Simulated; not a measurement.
# Charge state −1 of V_Ge in ThGeO4 (I4_1/amd)

Wanted: the geometry of V_Ge at charge −1 in ThGeO4 (I4_1/amd), and the states that it brings. We take a cell of 48 host atoms with 1 Ge taken out.

Method: plane-wave PAW DFT, PBEsol; relaxation and single points of a defect supercell at fixed charge in a uniform background.

**1. Starting point**

The cell holds 47 atoms: 8 Th, 7 Ge and 32 O. Its edges and angles: a = 9.748 Å, b = 9.748 Å, c = 10.235 Å, α = 58.3°, β = 58.3°, γ = 63.3°. It derives from ThGeO4 (space group I4_1/amd). Nearest the centre at fractional (0.500, 0.500, 0.500): O29 at 1.76 Å, O33 at 1.76 Å, O46 at 1.76 Å, O18 at 1.76 Å, Th2 at 3.27 Å, Th4 at 3.27 Å, O20 at 3.62 Å, O25 at 3.62 Å. The cell carries charge −1.

The host's dielectric constants go in as inputs: (3.93, 3.93, 4.27) for the electrons alone, (14.55, 14.55, 13.71) with the ions, from a response run on this crystal (DFPT, PBEsol) at that run's own cell.

The cell's shortest repeat is 9.7 Å.

The total moment is held at 3 μB.

**2. Relaxing the atoms, PBEsol**

Random displacements of about 0.05 Å break the site symmetry at the start, so that the relaxation can reach a distorted minimum if there is one. Forces are taken at the zone centre alone. The cell holds 1 electron more than the neutral one, with a uniform background that keeps it neutral on the whole. The moment is locked at 3 μB to get this spin state; other moments, where tried, are runs of their own.

Input file qm1_M3.relax/input.yaml:

```yaml
crystal:
  lattice:
    - [0.0, 7.23753662, 6.53044721]
    - [7.23753662, 0.0, 6.53044721]
    - [7.23753662, 7.23753662, 0.0]
  atoms:
    - { symbol: Th, position: [0.0, 0.0, 0.5] }
    - { symbol: Th, position: [0.25, 0.25, 0.75] }
    - { symbol: Th, position: [0.5, 0.5, 0.0] }
    - { symbol: Th, position: [0.75, 0.75, 0.25] }
    - { symbol: Th, position: [0.125, 0.625, 0.375] }
    - { symbol: Th, position: [0.375, 0.875, 0.625] }
    - { symbol: Th, position: [0.625, 0.125, 0.875] }
    - { symbol: Th, position: [0.875, 0.375, 0.125] }
    - { symbol: Ge, position: [0.125, 0.625, 0.875] }
    - { symbol: Ge, position: [0.375, 0.875, 0.125] }
    - { symbol: Ge, position: [0.625, 0.125, 0.375] }
    - { symbol: Ge, position: [0.875, 0.375, 0.625] }
    - { symbol: Ge, position: [0.0, 0.0, 0.0] }
    - { symbol: Ge, position: [0.25, 0.25, 0.25] }
    - { symbol: Ge, position: [0.75, 0.75, 0.75] }
    - { symbol: O, position: [0.00179468, 0.81917169, 0.18082831] }
    - { symbol: O, position: [0.25179468, 0.06917169, 0.43082831] }
    - { symbol: O, position: [0.50179468, 0.31917169, 0.68082831] }
    - { symbol: O, position: [0.75179468, 0.56917169, 0.93082831] }
    - { symbol: O, position: [0.12679468, 0.44417169, 0.87320532] }
    - { symbol: O, position: [0.37679468, 0.69417169, 0.12320532] }
    - { symbol: O, position: [0.62679468, 0.94417169, 0.37320532] }
    - { symbol: O, position: [0.87679468, 0.19417169, 0.62320532] }
    - { symbol: O, position: [0.19417169, 0.87679468, 0.30582831] }
    - { symbol: O, position: [0.44417169, 0.12679468, 0.55582831] }
    - { symbol: O, position: [0.69417169, 0.37679468, 0.80582831] }
    - { symbol: O, position: [0.94417169, 0.62679468, 0.05582831] }
    - { symbol: O, position: [0.06917169, 0.25179468, 0.24820532] }
    - { symbol: O, position: [0.31917169, 0.50179468, 0.49820532] }
    - { symbol: O, position: [0.56917169, 0.75179468, 0.74820532] }
    - { symbol: O, position: [0.81917169, 0.00179468, 0.99820532] }
    - { symbol: O, position: [0.24820532, 0.43082831, 0.25179468] }
    - { symbol: O, position: [0.49820532, 0.68082831, 0.50179468] }
    - { symbol: O, position: [0.74820532, 0.93082831, 0.75179468] }
    - { symbol: O, position: [0.99820532, 0.18082831, 0.00179468] }
    - { symbol: O, position: [0.12320532, 0.80582831, 0.69417169] }
    - { symbol: O, position: [0.37320532, 0.05582831, 0.94417169] }
    - { symbol: O, position: [0.62320532, 0.30582831, 0.19417169] }
    - { symbol: O, position: [0.87320532, 0.55582831, 0.44417169] }
    - { symbol: O, position: [0.05582831, 0.37320532, 0.62679468] }
    - { symbol: O, position: [0.30582831, 0.62320532, 0.87679468] }
    - { symbol: O, position: [0.55582831, 0.87320532, 0.12679468] }
    - { symbol: O, position: [0.80582831, 0.12320532, 0.37679468] }
    - { symbol: O, position: [0.18082831, 0.99820532, 0.81917169] }
    - { symbol: O, position: [0.43082831, 0.24820532, 0.06917169] }
    - { symbol: O, position: [0.68082831, 0.49820532, 0.31917169] }
    - { symbol: O, position: [0.93082831, 0.74820532, 0.56917169] }
  host:
    repeats: [1, 1, 1]
    atoms:
      - { symbol: Th, position: [0.0, 0.0, 0.5] }
      - { symbol: Th, position: [0.25, 0.25, 0.75] }
      # ... 46 more atoms of the perfect host
total_charge: -1
basis:
  ecutwfc: 420
  xc_grid: 2
hamiltonian:
  xc: pbesol
kpoints:
  mp_grid: { grid: [1, 1, 1] }
magnetization:
  spin_polarized: true
  initial_magnetization: 3
  spin_locking: { lock_magnetization: hard }
scf:
  occupations: { method: fixed }
  max_iter: 60
output:
  forces: true
  charged_corrections:
    epsilon: [3.93, 3.93, 4.27]
    static_epsilon: [14.55, 14.55, 13.71]
    defect_position: [0.5, 0.5, 0.5]
relax:
  f_tol: 0.02
  max_steps: 80
  random_displacement: { amplitude: 0.05, seed: 1969 }
checkpoint:
  write: "../qm1_M3.relax.run"
  compress: false
  write_wavefunctions: true
  write_every: 100000
```

Run with:

```
> dft run input.yaml --threads 4 --pin off --max-ram 7536MiB --backend cpu --events-out ev --progress --plain --runs-dir out
```

Numbers of over 12 decimals in the logs are rounded to 6 here.

Log:

```text
[... repeated set-up lines and file paths are left out, and long positions are rounded to six places ...]
Engine: dft, aarch64-unknown-linux-gnu
Pseudopotentials: kind: paw
Pseudopotential: Th, paw, valence charge 12, recommended cutoff 420 eV (normal), Th.paw
Pseudopotential: Ge, paw, valence charge 14, recommended cutoff 420 eV (normal), Ge.paw
Pseudopotential: O, paw, valence charge 6, recommended cutoff 420 eV (normal), O.paw
Functional definition: PBEsol
  exchange = pbesol_x
  correlation = pbesol_c
Crystal: 47 atoms, lattice volume = 684.155 Å³
Basis set: ecut = 420 eV, 13357 PW (Γ), exchange–correlation on 144×144×144 points (8 copies of the dense FFT grid, shifted against one another)
Bands: 242, of which v1, the nominal top of the filled ones, is band 194 counted from 1 (193 counted from 0)
Symmetry: 1 space group operations
k-points: 1
Non-local potential: Th, projectors of the file, l = 0: 3, l = 1: 2, l = 2: 2, l = 3: 3
Non-local potential: Ge, projectors of the file, l = 0: 2, l = 1: 2, l = 2: 3, l = 3: 1
Non-local potential: O, projectors of the file, l = 0: 2, l = 1: 2, l = 2: 1
PAW form: soft (Blöchl's): semilocal exchange-correlation on the pseudo side does not see the compensation charge
PAW frozen core: Th, regenerated for the run's functional, and the local potential with it (the file was generated under x = pbe(κ = 0.804, μ = 0.219515), c = pbe(β = 0.066725))
PAW frozen core: Ge, regenerated for the run's functional, and the local potential with it (the file was generated under x = pbe(κ = 0.804, μ = 0.219515), c = pbe(β = 0.066725))
PAW frozen core: O, regenerated for the run's functional, and the local potential with it (the file was generated under x = pbe(κ = 0.804, μ = 0.219515), c = pbe(β = 0.066725))
PAW one-centre angular grid: Th, 590 points (default); XC on 64 Gauss nodes
PAW one-centre angular grid: Ge, 590 points (default); XC on 64 Gauss nodes
PAW one-centre angular grid: O, 110 points (default); XC on 64 Gauss nodes
Initial density: superposition of atomic densities (chi_scale 0.1, normalization cell, long waves kept (reshape's long-wave potential 0.16 eV rms))
Starting moments: Σ|m| = 3 μB on 47 of 47 sites
Initial wavefunctions: pseudopotential atomic-orbital guess
Functional: x = pbesol(κ = 0.804, μ = 0.123457), c = pbesol(β = 0.046)
SCF iter   1: F=—  HF=-152214.218782 eV  |F-HF|=—  |Δ(HF+E_count)|=         —  Δρ=4.53e-2 (↑3.04e-2 ↓4.53e-2)  dr2=5.31e1  dr2_m=1.35e0  M=3.000 μB ∫|m|=3.170 μB  β_m=0.30  ethr=3.10e-3  ⟨swp⟩=4.0  Hψ=1508  notcnv=0  defer=66
preconditioner: auto → Resta (q_TF=auto, 2.481 Å⁻¹)  ε∞=4.6  [insulator: Δε(μ)=0.016 eV  Ē_g=14.402 eV  n_scr=164 (ndim 8)  ℏωp=27.3 eV  f_vac=0.003  ε∞_Penn≈4.6]
spin=Collinear: Resta preconditioning applied to the charge; magnetization (m = ρ↑ − ρ↓) channel mixes plain (no charge-response kernel on spin).
SCF iter   2: F=—  HF=-152206.992638 eV  |F-HF|=—  |Δ(HF+E_count)|=    7.23e0  Δρ=2.86e-2 (↑2.36e-2 ↓2.86e-2)  dr2=1.91e1  dr2_m=1.08e0  M=3.000 μB ∫|m|=3.164 μB  β_m=0.43  ethr=3.10e-3  ⟨swp⟩=3.0  Hψ=765  notcnv=0  defer=85
SCF iter   3: F=—  HF=-152205.864542 eV  |F-HF|=—  |Δ(HF+E_count)|=    1.13e0  Δρ=4.09e-2 (↑1.46e-2 ↓4.09e-2)  dr2=2.47e1  dr2_m=1.78e0  M=3.000 μB ∫|m|=3.286 μB  β_m=0.40  ethr=3.10e-3  ⟨swp⟩=4.0  Hψ=785  notcnv=0  defer=89
SCF iter   4: F=—  HF=-152203.692087 eV  |F-HF|=—  |Δ(HF+E_count)|=    2.17e0  Δρ=2.06e-2 (↑7.99e-3 ↓2.06e-2)  dr2=6.08e0  dr2_m=4.65e-1  M=3.000 μB ∫|m|=3.224 μB  β_m=0.36  ethr=3.10e-3  ⟨swp⟩=3.5  Hψ=756  notcnv=0  defer=90
SCF iter   5: F=—  HF=-152203.386827 eV  |F-HF|=—  |Δ(HF+E_count)|=   3.05e-1  Δρ=1.29e-2 (↑3.80e-3 ↓1.29e-2)  dr2=1.30e0  dr2_m=2.34e-1  M=3.000 μB ∫|m|=3.243 μB  β_m=0.37  ethr=1.57e-3  ⟨swp⟩=2.5  Hψ=554  notcnv=0  defer=92
SCF iter   6: F=—  HF=-152203.362225 eV  |F-HF|=—  |Δ(HF+E_count)|=   2.46e-2  Δρ=9.50e-3 (↑2.58e-3 ↓9.50e-3)  dr2=4.54e-1  dr2_m=1.43e-1  M=3.000 μB ∫|m|=3.244 μB  β_m=0.68  ethr=3.37e-4  ⟨swp⟩=3.0  Hψ=437  notcnv=0  defer=92
SCF iter   7: F=—  HF=-152203.438483 eV  |F-HF|=—  |Δ(HF+E_count)|=   7.63e-2  Δρ=6.10e-3 (↑1.66e-3 ↓6.10e-3)  dr2=4.05e-1  dr2_m=5.13e-2  M=3.000 μB ∫|m|=3.256 μB  β_m=0.79  ethr=1.17e-4  ⟨swp⟩=2.5  Hψ=707  notcnv=0  defer=93
SCF iter   8: F=—  HF=-152203.585228 eV  |F-HF|=—  |Δ(HF+E_count)|=   1.47e-1  Δρ=1.07e-2 (↑2.87e-3 ↓1.07e-2)  dr2=1.70e0  dr2_m=1.10e-1  M=3.000 μB ∫|m|=3.266 μB  β_m=0.52  ethr=1.05e-4  ⟨swp⟩=3.0  Hψ=658  notcnv=0  defer=93  recentre
SCF iter   9: F=—  HF=-152203.448164 eV  |F-HF|=—  |Δ(HF+E_count)|=   1.37e-1  Δρ=1.27e-3 (↑5.63e-4 ↓1.27e-3)  dr2=1.78e-2  dr2_m=2.72e-3  M=3.000 μB ∫|m|=3.265 μB  β_m=0.63  ethr=1.05e-4  ⟨swp⟩=2.5  Hψ=712  notcnv=0  defer=93
SCF iter  10: F=—  HF=-152203.452114 eV  |F-HF|=—  |Δ(HF+E_count)|=   3.95e-3  Δρ=4.21e-4 (↑2.46e-4 ↓4.21e-4)  dr2=1.32e-3  dr2_m=2.87e-4  M=3.000 μB ∫|m|=3.263 μB  β_m=0.67  ethr=4.60e-6  ⟨swp⟩=2.5  Hψ=666  notcnv=0  defer=93
SCF iter  11: F=—  HF=-152203.453792 eV  |F-HF|=—  |Δ(HF+E_count)|=   1.68e-3  Δρ=2.11e-4 (↑9.38e-5 ↓2.11e-4)  dr2=3.26e-4  dr2_m=7.67e-5  M=3.000 μB ∫|m|=3.262 μB  β_m=0.68  ethr=3.40e-7  ⟨swp⟩=2.0  Hψ=696  notcnv=0  defer=92
SCF iter  12: F=—  HF=-152203.453860 eV  |F-HF|=—  |Δ(HF+E_count)|=   6.81e-5  Δρ=1.10e-4 (↑4.97e-5 ↓1.10e-4)  dr2=1.10e-4  dr2_m=1.97e-5  M=3.000 μB ∫|m|=3.261 μB  β_m=0.79  ethr=8.43e-8  ⟨swp⟩=2.0  Hψ=725  notcnv=0  defer=93
SCF iter  13: F=—  HF=-152203.453898 eV  |F-HF|=—  |Δ(HF+E_count)|=   3.79e-5  Δρ=1.51e-4 (↑4.04e-5 ↓1.51e-4)  dr2=3.22e-4  dr2_m=2.39e-5  M=3.000 μB ∫|m|=3.261 μB  β_m=0.61  ethr=2.85e-8  ⟨swp⟩=2.5  Hψ=651  notcnv=0  defer=93  recentre
SCF iter  14: F=—  HF=-152203.453875 eV  |F-HF|=—  |Δ(HF+E_count)|=   2.35e-5  Δρ=3.14e-5 (↑1.24e-5 ↓3.14e-5)  dr2=1.28e-5  dr2_m=1.18e-6  M=3.000 μB ∫|m|=3.261 μB  β_m=0.61  ethr=2.85e-8  ⟨swp⟩=2.0  Hψ=641  notcnv=0  defer=93
SCF iter  15: F=-152203.453874 eV  HF=-152203.453875 eV  |F-HF|=8.73e-7  |Δ(HF+E_count)|=   2.21e-7  Δρ=1.21e-5 (↑7.10e-6 ↓1.21e-5)  dr2=2.09e-6  dr2_m=1.55e-7  M=3.000 μB ∫|m|=3.261 μB  ethr=2.58e-9  ⟨swp⟩=4.0  Hψ=1137  notcnv=0
SCF 1 converged in 15 iterations: F = -152203.453874 eV  dr2 = 2.09e-6
  greatest PAW one-centre occupation: 0.999 electrons in one spin orbital (limit 2), on the Ge atom at site 13 (counted from 0), in its partial waves of l = 2
relax step   1: F+E_penalty+E_count = -152203.45387365 eV  Δ(F+E_penalty+E_count) = +0.000e0 eV  max|allowed force component| = 3.032e0 eV/Å  Δτ_max = 0.0000 Å  (15 SCF iters, dr2 threshold 1.00e-5 eV, accepted)
[...]
relax step   4: F+E_penalty+E_count = -152205.21788233 eV  Δ(F+E_penalty+E_count) = -1.986e-1 eV  max|allowed force component| = 3.363e-1 eV/Å  Δτ_max = 0.1272 Å  (15 SCF iters, dr2 threshold 1.00e-4 eV, accepted)
relax step   5: F+E_penalty+E_count = -152205.23945347 eV  Δ(F+E_penalty+E_count) = -2.157e-2 eV  max|allowed force component| = 2.153e-1 eV/Å  Δτ_max = 0.0264 Å  (10 SCF iters, dr2 threshold 1.09e-5 eV, accepted)
relax step   6: F+E_penalty+E_count = -152205.24597378 eV  Δ(F+E_penalty+E_count) = -6.520e-3 eV  max|allowed force component| = 5.139e-2 eV/Å  Δτ_max = 0.0149 Å  (9 SCF iters, dr2 threshold 4.47e-6 eV, accepted)
SCF iter   1: F=—  HF=-152205.245662 eV  |F-HF|=—  |Δ(HF+E_count)|=         —  Δρ=3.81e-4 (↑2.00e-4 ↓3.81e-4)  dr2=1.72e-3  dr2_m=1.62e-4  M=3.000 μB ∫|m|=3.241 μB  β_m=0.30  ethr=2.89e-6  ⟨swp⟩=4.0  Hψ=969  notcnv=0  defer=93
SCF iter   2: F=—  HF=-152205.245658 eV  |F-HF|=—  |Δ(HF+E_count)|=   4.62e-6  Δρ=5.98e-4 (↑1.52e-4 ↓5.98e-4)  dr2=4.17e-3  dr2_m=4.52e-4  M=3.000 μB ∫|m|=3.241 μB  β_m=0.23  ethr=4.44e-7  ⟨swp⟩=2.0  Hψ=642  notcnv=0  defer=92  recentre
SCF iter   3: F=—  HF=-152205.245543 eV  |F-HF|=—  |Δ(HF+E_count)|=   1.15e-4  Δρ=3.02e-4 (↑1.29e-4 ↓3.02e-4)  dr2=9.76e-4  dr2_m=1.18e-4  M=3.000 μB ∫|m|=3.241 μB  β_m=0.22  ethr=4.44e-7  ⟨swp⟩=2.0  Hψ=465  notcnv=0  defer=89
SCF iter   4: F=—  HF=-152205.245502 eV  |F-HF|=—  |Δ(HF+E_count)|=   4.09e-5  Δρ=1.18e-4 (↑7.87e-5 ↓1.18e-4)  dr2=1.54e-4  dr2_m=1.29e-5  M=3.000 μB ∫|m|=3.241 μB  β_m=0.22  ethr=2.52e-7  ⟨swp⟩=1.0  Hψ=397  notcnv=0  defer=87
SCF iter   5: F=—  HF=-152205.245485 eV  |F-HF|=—  |Δ(HF+E_count)|=   1.68e-5  Δρ=5.81e-5 (↑3.86e-5 ↓5.81e-5)  dr2=4.02e-5  dr2_m=3.20e-6  M=3.000 μB ∫|m|=3.241 μB  β_m=0.23  ethr=3.99e-8  ⟨swp⟩=2.0  Hψ=594  notcnv=0  defer=87
SCF iter   6: F=—  HF=-152205.246530 eV  |F-HF|=—  |Δ(HF+E_count)|=   1.04e-3  Δρ=1.62e-5 (↑1.41e-5 ↓1.62e-5)  dr2=4.04e-6  dr2_m=2.74e-7  M=3.000 μB ∫|m|=3.241 μB  β_m=0.35  ethr=1.04e-8  ⟨swp⟩=2.0  Hψ=467  notcnv=0  defer=87
SCF iter   7: F=—  HF=-152205.246530 eV  |F-HF|=—  |Δ(HF+E_count)|=   2.74e-7  Δρ=2.15e-5 (↑7.47e-6 ↓2.15e-5)  dr2=6.39e-6  dr2_m=5.63e-7  M=3.000 μB ∫|m|=3.241 μB  β_m=0.31  ethr=1.04e-9  ⟨swp⟩=2.0  Hψ=586  notcnv=0  defer=87
SCF iter   8: F=—  HF=-152205.246530 eV  |F-HF|=—  |Δ(HF+E_count)|=   2.73e-7  Δρ=5.72e-6 (↑3.73e-6 ↓5.72e-6)  dr2=5.56e-7  dr2_m=3.37e-8  M=3.000 μB ∫|m|=3.241 μB  β_m=0.37  ethr=1.04e-9  ⟨swp⟩=2.0  Hψ=468  notcnv=0  defer=87
SCF iter   9: F=-152205.246530 eV  HF=-152205.246530 eV  |F-HF|=4.31e-9  |Δ(HF+E_count)|=   4.13e-9  Δρ=1.99e-6 (↑1.50e-6 ↓1.99e-6)  dr2=6.72e-8  dr2_m=3.50e-9  M=3.000 μB ∫|m|=3.241 μB  ethr=2.58e-11  ⟨swp⟩=2.0  Hψ=1398  notcnv=0
SCF 7 converged in 9 iterations: F = -152205.246530 eV  dr2 = 6.72e-8
relax step   7: F+E_penalty+E_count = -152205.24652971 eV  Δ(F+E_penalty+E_count) = -5.559e-4 eV  max|allowed force component| = 1.447e-2 eV/Å  Δτ_max = 0.0044 Å  (9 SCF iters, accepted)
NSCF: frozen V_eff on 1 k-points
the band table was solved once a step of the walk had ended and its energy, with any forces and stress, was formed, with the checks that follow a solve (2296 applications of the Hamiltonian). They found nothing against the state; [...]
SCF converged after 9 iterations
Stability checked in part: among states of this total moment the steps that led to this state did not find it unstable. No probe was made; neither looks for a lower state of another moment (fixed_total_moment; see scf.lower_state_search)
Magnetization: 3.0000 μB (195.0000 up, 192.0000 down)
Absolute magnetization: 3.2485 μB (∫|ρ↑−ρ↓|, with the PAW one-centre terms)
Spin contamination: 0.0137 ħ² per cell (⟨S²⟩ above its minimum at these occupations)
Per-site moments (μB) at R_I (Å): [(-0.000187076, 0.962797), (0.00465976, 0.954143), (-0.000186151, 0.962758), [... 44 left out ...]
Free energy (F): -152205.246530 eV
Harris-Foulkes:  -152205.246530 eV  (|F-HF|=4.31e-9)
Internal energy: -152205.246530 eV  (E = F + TS)
E sigma→0 (E₀):  -152205.246530 eV
Fermi energy:    7.435116 (↑ 7.285505, ↓ 7.435116) eV
--- Per-component energies (eV) ---
  E_band       = -1578.855094
  E_kinetic    = 8211.434444
  E_local      = -35026.062045  (includes V_loc(G=0)·N_el)
  E_nonlocal   = 5812.689451
  E_hartree    = 14042.197085
  E_xc         = -5956.244088
  E_vxc        = -4882.102027  (∫ρ·V_xc dr)
  E_paw        = -113757.064580  (= ΣΔE_a)
  E_vpaw       = -3779.287823  (= ΣTr[D̂ρ^β])
  E_aug_tail   = 0.078644  (compensation charges beyond the density's cutoff)
  E_ewald      = -25540.928836
  E_core_change = 8.653395  (= ΣΔE_core)
  E_smearing   = -0.000000  (= −TS)
  E_closure    = 0.000000  (closes the sum)
  E_deformation_potential = -16.778435  (in the stress; not in F)
  Σ components = -152205.246530   (vs F -152205.246530, Δ=0.00e0)
--- Forces (eV/Å), atoms counted from 1 ---
  atom   1  Th     0.00063927    -0.00142705    -0.00164855
  atom   2  Th    -0.00270038     0.00035732    -0.01075654
  [... 1 atom left out ...]
  atom   4  Th     0.00181977    -0.00101286     0.00785679
  [... 13 atoms left out ...]
  atom  18  O     -0.00012135    -0.01025805    -0.00374097
  [... 1 atom left out ...]
  atom  20  O      0.00167485     0.00100773    -0.00033129
  [... 4 atoms left out ...]
  atom  25  O      0.00076824     0.00058128    -0.00242189
  [... 3 atoms left out ...]
  atom  29  O      0.00011824     0.00846789    -0.00370924
  [... 3 atoms left out ...]
  atom  33  O     -0.00722652     0.00073775     0.00152078
  [... 5 atoms left out ...]
  atom  39  O     -0.00019500     0.00333673     0.00211307
  [... 2 atoms left out ...]
  atom  42  O      0.00010696    -0.00174075     0.00189771
  [... 3 atoms left out ...]
  atom  46  O      0.00644667     0.00065601     0.00229491
  [... 1 atom left out ...]
  max |Σ_I F_I| component: 9.00e-5 eV/Å
--- Charged-cell corrections in eV (Makov–Payne, q = -1.000 e, ε = [14.550, 14.550, 13.710]) ---
  F (periodic)     = -152205.246530  (uncorrected; the corrections below are reported, never added to it)
  E_corr1          = +0.165438  (monopole, q²α_M/2ε̄L, of the cell on which ε is isotropic)
  F Makov-Payne    = -152205.081092  (F + E_corr1; no measured alignment; for a localised charge, not one spread in a band: unchecked)
  no potential alignment in this run, which stands beside a crystal: run the host's input off dft write-host-input, and read the two finished runs by dft place-levels (neither reads a slab, a wire or a sheet, whose cell leaves a vacuum)
--- Band table (eV) ---
  k-point 0 ↑: bands = ["-29.2629", "-29.2580", "-29.1123", "-29.1122", [... 234 left out ...] "13.4460", "13.4594", "13.4600", "13.4696"]
  k-point 0 ↓: bands = ["-29.2626", "-29.2581", "-29.0863", "-29.0858", [... 234 left out ...] "13.4614", "13.4666", "13.4672", "13.4915"]
--- Relaxed structure (7 steps of the walk, 7 accepted, 0 SCFs on fresh bases) ---
  F+E_penalty+E_count = -152205.24652971 eV   max|allowed force component| = 1.447e-2 eV/Å
  atoms:
    - { symbol: Th, position: [-0.000708, 0.000549, 0.500314] }
    - { symbol: Th, position: [0.254781, 0.256105, 0.744785] }
    [... 1 atom left out ...]
    - { symbol: Th, position: [0.744054, 0.745352, 0.255504] }
    [... 13 atoms left out ...]
    - { symbol: O, position: [0.491983, 0.305673, 0.695230] }
    [... 1 atom left out ...]
    - { symbol: O, position: [0.122506, 0.444302, 0.876987] }
    [... 4 atoms left out ...]
    - { symbol: O, position: [0.442978, 0.123846, 0.556597] }
    [... 3 atoms left out ...]
    - { symbol: O, position: [0.304387, 0.493269, 0.507596] }
    [... 3 atoms left out ...]
    - { symbol: O, position: [0.507074, 0.695499, 0.492381] }
    [... 5 atoms left out ...]
    - { symbol: O, position: [0.876026, 0.556886, 0.443989] }
    [... 2 atoms left out ...]
    - { symbol: O, position: [0.555585, 0.877357, 0.123487] }
    [... 3 atoms left out ...]
    - { symbol: O, position: [0.694074, 0.508476, 0.305415] }
    [... 1 atom left out ...]
```

It took 86 s on 4 threads of Arm Neoverse V1, shared host; peak memory 1.4 GiB.

Step by step:

| step | energy less that of the first step (eV) | largest force component (eV/Å) |
| --- | --- | --- |
| 1 | 0.0000 | 3.0319 |
| 2 | -1.4011 | 1.2642 |
| 3 | -1.5654 | 1.0827 |
| 4 | -1.7640 | 0.3363 |
| 5 | -1.7856 | 0.2153 |
| 6 | -1.7921 | 0.0514 |
| 7 | -1.7927 | 0.0145 |

The atoms that moved most (Å, from the sites as typed, ahead of the random displacement, the mean shift of all atoms taken out):

| atom | dx | dy | dz | length |
| --- | --- | --- | --- | --- |
| O33 | 0.032 | -0.001 | 0.155 | 0.158 |
| O46 | -0.032 | -0.001 | 0.154 | 0.158 |
| O18 | 0.000 | 0.036 | -0.151 | 0.156 |
| O29 | 0.000 | -0.036 | -0.151 | 0.156 |
| Th7 | 0.000 | -0.070 | -0.021 | 0.074 |
| Th5 | 0.000 | 0.070 | -0.021 | 0.073 |
| Th2 | 0.000 | 0.000 | 0.072 | 0.072 |
| Th6 | -0.066 | 0.000 | 0.021 | 0.070 |

The largest force component ends at 0.0145 eV/Å, within the tolerance of 0.02 eV/Å. The energy fell by 1.79 eV, counted from the randomly displaced start.

Neighbours of the ideal centre at the end:

| atom | distance (Å) |
| --- | --- |
| O46 | 1.888 |
| O18 | 1.893 |
| O29 | 1.897 |
| O33 | 1.897 |
| Th2 | 3.194 |
| Th4 | 3.196 |
| O25 | 3.654 |
| O39 | 3.655 |
| O42 | 3.659 |
| O20 | 3.662 |

[end of part 1 of 2]

[Logs are printed without paths, hosts, clocks, repeated set-up lines and the standing remarks that a program may print on its own settings, such as how far it seeks lower states.]

[Hosts, paths, dates, database ids (printed as entryN), source tags and the programs' standing remarks are cut or masked in the printed files.]

[A defect's name tells the site on which it was built; relaxed atoms can leave that site.]

[For some hosts the program warned that the k-mesh of the response run may be too coarse for force constants and the static dielectric constant; such warnings are not shown here.]
